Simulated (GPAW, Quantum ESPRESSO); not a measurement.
**Mn K ELNES/XANES of MnSe (F-43m) from DFT**

Aim: the near-edge shape at the Mn K edge of MnSe (F-43m), and what the core hole does to it.

Main program and level: Quantum ESPRESSO 7.5; X-ray absorption near-edge structure, plane-wave PAW LDA, one-electron final states by a Lanczos continued fraction.

This is a report of a sequence of runs, with most program output left out.

The database entry behind the starting cell is an old determination (1938), so it need not match the best structure at ambient conditions.

### Step 1. Set-up

Symmetry: F-43m, No. 216, cubic system. The conventional cell has a = 5.820 Å, b = 5.820 Å, c = 5.820 Å, α = 90.00°, β = 90.00°, γ = 90.00°. Nearest to Se lie 4 Mn at 2.52 Å. Mn has 4 Se at 2.52 Å nearest. Farther neighbours and most contacts between anions are not listed.

### Step 2. Ground state of the crystal

The ground state comes first: it tells whether the system has a gap, which decides how the excited electron is treated.

Input file scf.in:

```
&control
   calculation='scf', prefix='x', pseudo_dir='../pp', outdir='tmp', tprnfor=.true.
/
&system
   ibrav=0, nat=2, ntyp=2, nbnd=13
   ecutwfc=57, ecutrho=370
   occupations='smearing', smearing='mv', degauss=0.015
   nspin=2
   starting_magnetization(2)=0.57
/
&electrons
   conv_thr=2.0e-08, electron_maxstep=120
   mixing_beta=0.3, mixing_mode='local-TF'
/
ATOMIC_SPECIES
Se 1.0 Se.lda-n-kjpaw.UPF
Mn3 1.0 Mn.lda-nx-kjpaw.UPF
CELL_PARAMETERS angstrom
  0.00000000 2.91000000 2.91000000
  2.91000000 0.00000000 2.91000000
  2.91000000 2.91000000 0.00000000
ATOMIC_POSITIONS crystal
Se   0.75000000 0.75000000 0.75000000
Mn3  0.00000000 0.00000000 0.00000000
K_POINTS automatic
8 8 8 0 0 0
```

Input file Se.lda-n-kjpaw.ld1.in:

```
&input
   title='Se', zed=34., rel=1, iswitch=3, dft='PZ',
   config='[Ar] 4s2 4p4 3d10 4d-1'
/
&inputp
   file_pseudopw='Se.lda-n-kjpaw.UPF', author='',
   lpaw=.true.,
   pseudotype=3,
   lloc=2,
   which_augfun='PSQ',
   rmatch_augfun_nc=.true.,
   nlcc=.true.,
   new_core_ps=.true.,
   rcore=1.8,
   tm=.true.,
   lgipaw_reconstruction=.true., use_paw_as_gipaw=.true.
/
5
4S  1  0  2.00  0.00  1.50  1.90  0.0
4S  1  0  0.00  0.30  1.50  1.90  0.0
4P  2  1  4.00  0.00  1.50  1.90  0.0
4P  2  1  0.00  0.30  1.50  1.90  0.0
4D  3  2 -2.00  0.50  1.90  1.90  0.0
```

Input file Mn.lda-nx-kjpaw.ld1.in:

```
&input
   title='Mn', zed=25., rel=1, iswitch=3, dft='PZ',
   config='[Ar] 4s2 4p0 3d5'
/
&inputp
   file_pseudopw='Mn.lda-nx-kjpaw.UPF', author='',
   lpaw=.true.,
   pseudotype=3,
   lloc=-1,
   rcloc=2.1,
   which_augfun='PSQ',
   rmatch_augfun_nc=.true.,
   nlcc=.true.,
   new_core_ps=.true.,
   rcore=1.3,
   tm=.true.,
   lgipaw_reconstruction=.true., use_paw_as_gipaw=.true.
/
6
4S  1  0  2.00  0.00  1.70  2.30  0.0
4S  1  0  0.00  4.00  1.70  2.30  0.0
4P  2  1  0.00  0.00  1.70  2.30  0.0
4P  2  1  0.00  4.00  1.70  2.30  0.0
3D  3  2  5.00  0.00  1.30  1.90  0.0
3D  3  2  0.00  0.30  1.30  1.90  0.0
```

Command:

```
OMP_NUM_THREADS=1 mpirun --oversubscribe --bind-to none -np 4 pw.x -nk 4 -in scf.in > scf.out
```

It took 14 s on 4 MPI ranks of Arm Neoverse V1, shared host; peak memory 0.1 GiB.

Absorbing atoms carry a label of their own (element plus a letter or digit), as the spectrum program needs them as separate species.

The mesh shows no gap, so the system is treated as a metal and the core electron is put at the Fermi level (neutral cell).

Site moments (μB): 0.09, 4.07.

### Step 3. Spectrum without a core hole, Mn atom 2

This cheap baseline ignores the attraction of the hole: it shows the absorber's empty states as they are in the ground state.

The absorber has 4 Se at 2.52 Å (tetrahedral, site symmetry -43m).

Input file xspectra.in:

```
&input_xspectra
   calculation='xanes_dipole', edge='K'
   prefix='x', outdir='tmp', xiabs=2, xe0=5.3145
   xonly_plot=.false., x_save_file='xanes.sav'
   xniter=3000, xcheck_conv=20, xerror=0.005
   xcoordcrys=.false., xepsilon(1)=1, xepsilon(2)=0, xepsilon(3)=0
/
&plot
   xnepoint=285, xemin=-10, xemax=45, terminator=.true., cut_occ_states=.true.
   xgamma=0.58
/
&pseudos
   filecore='../Mn.wfc'
/
&cut_occ
   cut_desmooth=0.1, cut_stepl=0.05, cut_stepu=0.05, cut_ierror=1e-5
/
7 7 7 0 0 0
```

Command:

```
OMP_NUM_THREADS=1 mpirun --oversubscribe --bind-to none -np 4 xspectra.x -nk 4 -in xspectra.in > xspectra.out
```

Run time: 73 s. Hardware: 4 MPI ranks; peak memory 0.11 GiB; 4.9 min of CPU time.

The Mn K spectrum, Mn atom 2, no core hole (energy from the energy zero of the input (xe0, at the border of filled and empty states); intensity scaled to a mean of 1 over the first 20 eV; the points at xe0, where the cut of filled states can leave a spike, are interpolated):

| E (eV) | intensity |
| --- | --- |
| -2.00 | 0.04 |
| -1.25 | 0.06 |
| -0.50 | 0.08 |
| 0.25 | 0.14 |
| 1.00 | 0.21 |
| 1.75 | 0.29 |
| 2.50 | 0.31 |
| 3.25 | 0.42 |
| 4.00 | 0.53 |
| 4.75 | 0.68 |
| 5.50 | 0.89 |
| 6.25 | 1.31 |
| 7.00 | 1.42 |
| 7.75 | 1.26 |
| 8.50 | 1.02 |
| 9.25 | 1.05 |
| 10.00 | 1.21 |
| 10.75 | 1.16 |
| 11.50 | 1.05 |
| 12.25 | 1.05 |
| 13.00 | 1.07 |
| 13.75 | 1.43 |
| 14.50 | 1.63 |
| 15.25 | 1.37 |
| 16.00 | 1.11 |
| 16.75 | 1.17 |
| 17.50 | 1.52 |
| 18.25 | 1.47 |
| 19.00 | 1.09 |
| 19.75 | 1.02 |
| 20.50 | 1.20 |
| 21.25 | 1.29 |
| 22.00 | 1.18 |
| 22.75 | 1.09 |
| 23.50 | 1.14 |
| 24.25 | 1.12 |
| 25.00 | 1.19 |
| 25.75 | 1.18 |
| 26.50 | 1.14 |
| 27.25 | 1.19 |
| 28.00 | 1.24 |
| 28.75 | 1.24 |
| 29.50 | 1.29 |
| 30.25 | 1.32 |
| 31.00 | 1.21 |
| 31.75 | 1.07 |

Main maxima below 30 eV (height): 6.8 eV (1.43), 10.1 eV (1.23), 14.4 eV (1.64), 17.7 eV (1.55), 21.4 eV (1.31) and 25.1 eV (1.20). A K edge sees empty p states, which here mix into the lowest empty bands, so that weight starts at the zero.

### Step 4. Another broadening

The final state's lifetime shortens with energy, so measured features broaden above the edge; the saved Lanczos coefficients are redrawn with a width that grows.

Input file xspectra_plot.in:

```
&input_xspectra
   calculation='xanes_dipole', edge='K'
   prefix='x', outdir='tmp', xiabs=2, xe0=5.3145
   xonly_plot=.true., x_save_file='xanes.sav'
   xniter=3000, xcheck_conv=20, xerror=0.005
   xcoordcrys=.false., xepsilon(1)=1, xepsilon(2)=0, xepsilon(3)=0
/
&plot
   xnepoint=285, xemin=-10, xemax=45, terminator=.true., cut_occ_states=.true.
   gamma_mode='variable', gamma_energy(1)=4, gamma_energy(2)=25, gamma_value(1)=0.58, gamma_value(2)=4
/
&pseudos
   filecore='../Mn.wfc'
/
&cut_occ
   cut_desmooth=0.1, cut_stepl=0.05, cut_stepu=0.05, cut_ierror=1e-5
/
7 7 7 0 0 0
```

Command:

```
OMP_NUM_THREADS=1 xspectra.x -in xspectra_plot.in > xspectra_plot.out
```

Run time: 5.8 s. Hardware: 1 MPI rank; peak memory 0.1 GiB.

With a Lorentzian half width 0.58 eV up to 4 eV, rising linearly to 4 eV at 25 eV, the maxima are 6.8 eV (1.31) and 14.6 eV (1.29).

### Step 5. Supercell without a hole, the energy reference

The photon energy needs a difference of total energies, so the cell and mesh of the coming hole run are first run without a hole.

Input file scf.in:

```
&control
   calculation='scf', prefix='x', pseudo_dir='../pp', outdir='tmp', tprnfor=.true.
/
&system
   ibrav=0, nat=8, ntyp=2, nbnd=40
   ecutwfc=57, ecutrho=370
   occupations='smearing', smearing='mv', degauss=0.015
   nspin=2
   starting_magnetization(2)=0.57
/
&electrons
   conv_thr=8.0e-08, electron_maxstep=120
   mixing_beta=0.3, mixing_mode='local-TF'
/
ATOMIC_SPECIES
Se 1.0 Se.lda-n-kjpaw.UPF
Mn 1.0 Mn.lda-nx-kjpaw.UPF
CELL_PARAMETERS angstrom
  0.00000000 0.00000000 5.82000000
  5.82000000 0.00000000 0.00000000
  0.00000000 5.82000000 0.00000000
ATOMIC_POSITIONS crystal
Se   0.75000000 0.75000000 0.75000000
Se   0.75000000 0.25000000 0.25000000
Se   0.25000000 0.25000000 0.75000000
Se   0.25000000 0.75000000 0.25000000
Mn   0.00000000 0.00000000 0.00000000
Mn   0.00000000 0.50000000 0.50000000
Mn   0.50000000 0.50000000 0.00000000
Mn   0.50000000 0.00000000 0.50000000
K_POINTS automatic
5 5 5 0 0 0
```

Command:

```
OMP_NUM_THREADS=1 mpirun --oversubscribe --bind-to none -np 4 pw.x -nk 4 -in scf.in > scf.out
```

It took 64 s on 4 MPI ranks; peak memory 0.36 GiB; 4.3 min of CPU time.

Reference energy: -390042.816 eV with the cores included.

### Step 6. The atom with a core hole

The frozen core must hold the hole, so the absorber gets a data set of its own.

Input file Mn.lda-nx-kjpaw-1sch.ld1.in:

```
&input
   title='Mn', zed=25., rel=1, iswitch=3, dft='PZ',
   config='1s1 2s2 2p6 3s2 3p6 4s2 4p0 3d6'
/
&inputp
   file_pseudopw='Mn.lda-nx-kjpaw-1sch.UPF', author='',
   lpaw=.true.,
   pseudotype=3,
   lloc=-1,
   rcloc=2.1,
   which_augfun='PSQ',
   rmatch_augfun_nc=.true.,
   nlcc=.true.,
   new_core_ps=.true.,
   rcore=1.3,
   tm=.true.,
   zval=8,
   lgipaw_reconstruction=.true., use_paw_as_gipaw=.true.
/
6
4S  1  0  2.00  0.00  1.53  2.30  0.0
4S  1  0  0.00  4.00  1.53  2.30  0.0
4P  2  1  0.00  0.00  1.53  2.30  0.0
4P  2  1  0.00  4.00  1.53  2.30  0.0
3D  3  2  6.00  0.00  1.17  1.90  0.0
3D  3  2  0.00  0.30  1.17  1.90  0.0
```

Command:

```
ld1.x < Mn.lda-nx-kjpaw-1sch.ld1.in > Mn.lda-nx-kjpaw-1sch.ld1.out
```

Elapsed: 0.75 s, on 1 MPI rank; peak memory 0.16 GiB.

Removing the core electron and adding it to the valence shell costs the free atom 6545.9 eV.

### Step 7. Supercell with XCH, Mn atom 2

The holes are 5.8 Å apart. The excited electron is kept in the cell, where it fills the lowest empty states and screens the hole.

Edit scf.in of step 5 so:

```diff
@@ -4,3 +4,3 @@
 &system
-   ibrav=0, nat=8, ntyp=2, nbnd=40
+   ibrav=0, nat=8, ntyp=3, nbnd=41
    ecutwfc=57, ecutrho=370
@@ -8,3 +8,4 @@
    nspin=2
-   starting_magnetization(2)=0.57
+   starting_magnetization(2)=0.50
+   starting_magnetization(3)=0.57
 /
@@ -16,2 +17,3 @@
 Se 1.0 Se.lda-n-kjpaw.UPF
+Mn0 1.0 Mn.lda-nx-kjpaw-1sch.UPF
 Mn 1.0 Mn.lda-nx-kjpaw.UPF
@@ -26,3 +28,3 @@
 Se   0.25000000 0.75000000 0.25000000
-Mn   0.00000000 0.00000000 0.00000000
+Mn0  0.00000000 0.00000000 0.00000000
 Mn   0.00000000 0.50000000 0.50000000
```

Command:

```
OMP_NUM_THREADS=1 mpirun --oversubscribe --bind-to none -np 4 pw.x -nk 4 -in scf.in > scf.out
```

It took 4.8 min on 4 MPI ranks; peak memory 0.37 GiB.

Energy with the hole: -383496.177 eV, cores included.

### Step 8. Spectrum with XCH, Mn atom 2

The Lanczos recursion gives the spectrum without computing empty bands; each polarisation needs a run of its own on the full k mesh. xe0 is set between filled and empty states, and states below it are cut, here at the Fermi level, which holds the excited electron. The file of filecore holds the core orbital, taken from the hole-free data set.

Edit xspectra.in of step 3 so:

```diff
@@ -2,3 +2,3 @@
    calculation='xanes_dipole', edge='K'
-   prefix='x', outdir='tmp', xiabs=2, xe0=5.3145
+   prefix='x', outdir='tmp', xiabs=2, xe0=5.1076
    xonly_plot=.false., x_save_file='xanes.sav'
@@ -17,2 +17,2 @@
 /
-7 7 7 0 0 0
+4 4 4 0 0 0
```

Command:

```
OMP_NUM_THREADS=1 mpirun --oversubscribe --bind-to none -np 4 xspectra.x -nk 4 -in xspectra.in > xspectra.out
```

It took 2.2 min on 4 MPI ranks; peak memory 0.23 GiB.

The Mn K spectrum, Mn atom 2, excited-electron core hole (neutral cell) (energy from the energy zero of the input (xe0, at the border of filled and empty states); intensity scaled to a mean of 1 over the first 20 eV; the points at xe0, where the cut of filled states can leave a spike, are interpolated):

| E (eV) | intensity |
| --- | --- |
| -2.0 | 0.04 |
| -1.5 | 0.05 |
| -1.0 | 0.06 |
| -0.5 | 0.09 |
| 0.0 | 0.13 |
| 0.5 | 0.17 |
| 1.0 | 0.21 |
| 1.5 | 0.24 |
| 2.0 | 0.25 |
| 2.5 | 0.25 |
| 3.0 | 0.31 |
| 3.5 | 0.43 |
| 4.0 | 0.52 |
| 4.5 | 0.59 |
| 5.0 | 0.69 |
| 5.5 | 0.83 |
| 6.0 | 1.10 |
| 6.5 | 1.38 |
| 7.0 | 1.49 |
| 7.5 | 1.39 |
| 8.0 | 1.17 |
| 8.5 | 1.03 |
| 9.0 | 1.02 |
| 9.5 | 1.18 |
| 10.0 | 1.22 |
| 10.5 | 1.20 |
| 11.0 | 1.07 |
| 11.5 | 1.04 |
| 12.0 | 1.03 |
| 12.5 | 1.10 |
| 13.0 | 1.24 |
| 13.5 | 1.38 |
| 14.0 | 1.37 |
| 14.5 | 1.36 |
| 15.0 | 1.41 |
| 15.5 | 1.40 |
| 16.0 | 1.41 |
| 16.5 | 1.35 |
| 17.0 | 1.24 |
| 17.5 | 1.19 |
| 18.0 | 1.26 |
| 18.5 | 1.36 |
| 19.0 | 1.34 |
| 19.5 | 1.24 |
| 20.0 | 1.15 |
| 20.5 | 1.07 |
| 21.0 | 1.05 |
| 21.5 | 1.15 |
| 22.0 | 1.26 |
| 22.5 | 1.26 |
| 23.0 | 1.24 |
| 23.5 | 1.20 |
| 24.0 | 1.10 |
| 24.5 | 1.02 |
| 25.0 | 1.04 |
| 25.5 | 1.18 |
| 26.0 | 1.29 |
| 26.5 | 1.26 |
| 27.0 | 1.19 |
| 27.5 | 1.15 |
| 28.0 | 1.18 |
| 28.5 | 1.30 |
| 29.0 | 1.39 |
| 29.5 | 1.36 |
| 30.0 | 1.31 |
| 30.5 | 1.28 |
| 31.0 | 1.21 |
| 31.5 | 1.13 |
| 32.0 | 1.05 |

Main maxima below 30 eV (height): 7.0 eV (1.49), 13.6 eV (1.39), 15.8 eV (1.43), 18.7 eV (1.38), 26.0 eV (1.29) and 29.1 eV (1.39). 

The total-energy difference is 6546.64 eV. One term is added: -25.71 eV, since the hole is spin-paired here and a spin-polarised one costs that much less in the free atom (computed apart). The photon energy is then 6520.93 eV. The tabulated edge of the element is 6539 eV. The functional leaves an error in such absolute values: in the free atom LDA prices this hole 15.4 eV below PBE (computed apart), and PBE is itself good to a few eV.

### Step 9. Another broadening

Edit xspectra_plot.in of step 4 so:

```diff
@@ -2,3 +2,3 @@
    calculation='xanes_dipole', edge='K'
-   prefix='x', outdir='tmp', xiabs=2, xe0=5.3145
+   prefix='x', outdir='tmp', xiabs=2, xe0=5.1076
    xonly_plot=.true., x_save_file='xanes.sav'
@@ -17,2 +17,2 @@
 /
-7 7 7 0 0 0
+4 4 4 0 0 0
```

Command:

```
OMP_NUM_THREADS=1 xspectra.x -in xspectra_plot.in > xspectra_plot.out
```

Elapsed: 1.6 s, on 1 MPI rank; peak memory 0.04 GiB.

With a Lorentzian half width 0.58 eV up to 4 eV, rising linearly to 4 eV at 25 eV, the maxima are 7.0 eV (1.34) and 15.2 eV (1.30).

### Step 10. Quadrupole spectrum with XCH, Mn atom 2

Pre-edge features of transition metals can come from s→d transitions, which the dipole operator misses, so the quadrupole term is computed on the same field.

Changed against the first core-hole run: operator from dipole to quadrupole.

Input file xspectra.in:

```
&input_xspectra
   calculation='xanes_quadrupole', edge='K'
   prefix='x', outdir='tmp', xiabs=2, xe0=5.1076
   xonly_plot=.false., x_save_file='xanes.sav'
   xniter=3000, xcheck_conv=20, xerror=0.005
   xcoordcrys=.false., xepsilon(1)=1, xepsilon(2)=0, xepsilon(3)=0
   xkvec(1)=0, xkvec(2)=1, xkvec(3)=0
/
&plot
   xnepoint=156, xemin=-8, xemax=22, terminator=.true., cut_occ_states=.true.
   xgamma=0.58
/
&pseudos
   filecore='../Mn.wfc'
/
&cut_occ
   cut_desmooth=0.1, cut_stepl=0.05, cut_stepu=0.05, cut_ierror=1e-5
/
4 4 4 0 0 0
```

Command:

```
OMP_NUM_THREADS=1 mpirun --oversubscribe --bind-to none -np 4 xspectra.x -nk 4 -in xspectra.in > xspectra.out
```

The job ended after 2.5 min (4 MPI ranks; peak memory 0.24 GiB).

Dipole and quadrupole parts on one scale (eps x, k y):

| E (eV) | dipole | quadrupole × 20 |
| --- | --- | --- |
| -3.0 | 0.03 | 0.01 |
| -2.0 | 0.04 | 0.03 |
| -1.0 | 0.06 | 0.07 |
| 0.0 | 0.13 | 0.28 |
| 1.0 | 0.21 | 0.28 |
| 2.0 | 0.25 | 0.13 |
| 3.0 | 0.31 | 0.06 |
| 4.0 | 0.52 | 0.04 |
| 5.0 | 0.69 | 0.04 |
| 6.0 | 1.10 | 0.04 |
| 7.0 | 1.49 | 0.04 |
| 8.0 | 1.17 | 0.03 |
| 9.0 | 1.02 | 0.03 |
| 10.0 | 1.22 | 0.03 |
| 11.0 | 1.07 | 0.02 |
| 12.0 | 1.03 | 0.02 |
| 13.0 | 1.24 | 0.03 |
| 14.0 | 1.37 | 0.03 |
| 15.0 | 1.41 | 0.03 |
| 16.0 | 1.41 | 0.03 |
| 17.0 | 1.24 | 0.03 |
| 18.0 | 1.26 | 0.03 |
| 19.0 | 1.34 | 0.03 |
| 20.0 | 1.15 | 0.03 |
| 21.0 | 1.05 | 0.03 |
| 22.0 | 1.26 | 0.03 |

### Step 11. With and without the hole

Both curves are counted from their own zero, so only the shift of weight within the empty states shows.

| E (eV) | no hole | XCH |
| --- | --- | --- |
| -2.0 | 0.04 | 0.04 |
| -1.0 | 0.06 | 0.06 |
| 0.0 | 0.12 | 0.13 |
| 1.0 | 0.21 | 0.21 |
| 2.0 | 0.30 | 0.25 |
| 3.0 | 0.38 | 0.31 |
| 4.0 | 0.53 | 0.52 |
| 5.0 | 0.73 | 0.69 |
| 6.0 | 1.17 | 1.10 |
| 7.0 | 1.42 | 1.49 |
| 8.0 | 1.17 | 1.17 |
| 9.0 | 1.00 | 1.02 |
| 10.0 | 1.21 | 1.22 |
| 11.0 | 1.13 | 1.07 |
| 12.0 | 1.04 | 1.03 |
| 13.0 | 1.07 | 1.24 |
| 14.0 | 1.57 | 1.37 |
| 15.0 | 1.48 | 1.41 |
| 16.0 | 1.11 | 1.41 |
| 17.0 | 1.29 | 1.24 |
| 18.0 | 1.53 | 1.26 |
| 19.0 | 1.09 | 1.34 |
| 20.0 | 1.05 | 1.15 |
| 21.0 | 1.27 | 1.05 |
| 22.0 | 1.18 | 1.26 |
| 23.0 | 1.10 | 1.24 |
| 24.0 | 1.15 | 1.10 |
| 25.0 | 1.19 | 1.04 |
| 26.0 | 1.16 | 1.29 |
| 27.0 | 1.16 | 1.19 |
| 28.0 | 1.24 | 1.18 |
| 29.0 | 1.26 | 1.39 |
| 30.0 | 1.31 | 1.31 |
| 31.0 | 1.21 | 1.21 |
| 32.0 | 1.05 | 1.05 |

With each curve scaled to its own mean, the area from −2 to 6 eV with the hole is 2.7 against 2.9, and the centre of weight from −1 to 20 eV moves by +0.1 eV (first and strongest maxima below 20 eV: 6.8 eV (1.43), 14.4 eV (1.64) and 17.7 eV (1.55) without the hole, 7.0 eV (1.49), 13.6 eV (1.39) and 15.8 eV (1.43) with it), a small effect on these measures.

### Step 12. Runs not followed above

These runs aren't followed: redraws of a spectrum that repeat one shown, runs with a planted fault or a state judged unsound, or a program's part that gave no sound spectrum.

| program | step | status |
| --- | --- | --- |
| GPAW | ground state | converged |
| GPAW | no core hole | converged |
| GPAW | supercell ground state | converged |
| GPAW | spectrum with XCH | not converged |
| GPAW | edge energy | not converged |

### Step 13. Outcome

```json
{
  "absorber and edge": "Mn K, atom 2 of the ground-state input (counted from 1)",
  "surroundings": "4 Se at 2.52 Å (tetrahedral, site symmetry -43m)",
  "highest intensity below 24 eV": "7.0 eV above the zero, height 1.49",
  "photon energy of the zero, with the added terms": "6520.9 eV (raw 6546.6 eV; LDA puts this hole about 15 eV below PBE, itself good to a few eV)"
}
```

The Mn K edge of atom 2, with 4 Se at 2.52 Å (tetrahedral, site symmetry -43m), has its highest intensity of the first 24 eV at 7.0 eV above the zero, near 6528 eV in photon energy (LDA puts this hole about 15 eV below PBE, itself good to a few eV), 1.5 times the mean level of the first 20 eV (Lorentzian half width 0.58 eV). With each curve scaled to its own mean, the area from −2 to 6 eV with the hole is 2.7 against 2.9, and the centre of weight from −1 to 20 eV moves by +0.1 eV (first and strongest maxima below 20 eV: 6.8 eV (1.43), 14.4 eV (1.64) and 17.7 eV (1.55) without the hole, 7.0 eV (1.49), 13.6 eV (1.39) and 15.8 eV (1.43) with it), a small effect on these measures. The quadrupole part peaks at 0.5 eV with 1.7 % of the dipole spectrum's mean level. The same cell was also set up in GPAW; that part failed, was judged unsound or used a data set known to give false states; its runs are listed without their results. 2 further runs of this session are left out of this account as redundant. The unit cell's mesh shows no gap over 0.35 eV. That is right for a metallic compound; for a small-gap or correlated insulator it would be the fault of the functional or of the assumed magnetic order, and the hole would be screened too well. Quadrupole 1s→3d transitions, which feed the pre-edge, are not in the dipole spectrum. The spins start ferromagnetically in a simple order, which needn't be the measured one; gap and edge can depend on it. The holes are only 5.8 Å apart, so the shape is probably not converged with cell size; no larger cell was run here. Lifetime broadening is put in by hand, and intensities beyond about 20 eV depend on it and on the partial waves. The structure is a published determination, not relaxed.

[Logs are printed without paths, hosts, clocks, repeated set-up lines and the standing remarks that a program may print on its own settings, such as how far it seeks lower states.]

[Hosts, paths, dates, database ids (printed as entryN), source tags and the programs' standing remarks are cut or masked in the printed files.]

[Lists of maxima count a maximum above −3 eV only where it reaches 4 % of the highest in the window and stands out from its surroundings by 2 % of it (1.5 % where it reaches 55 %); shoulders and weaker maxima are passed over, and of the rest the first, up to two pre-edge ones and the few strongest are named.]
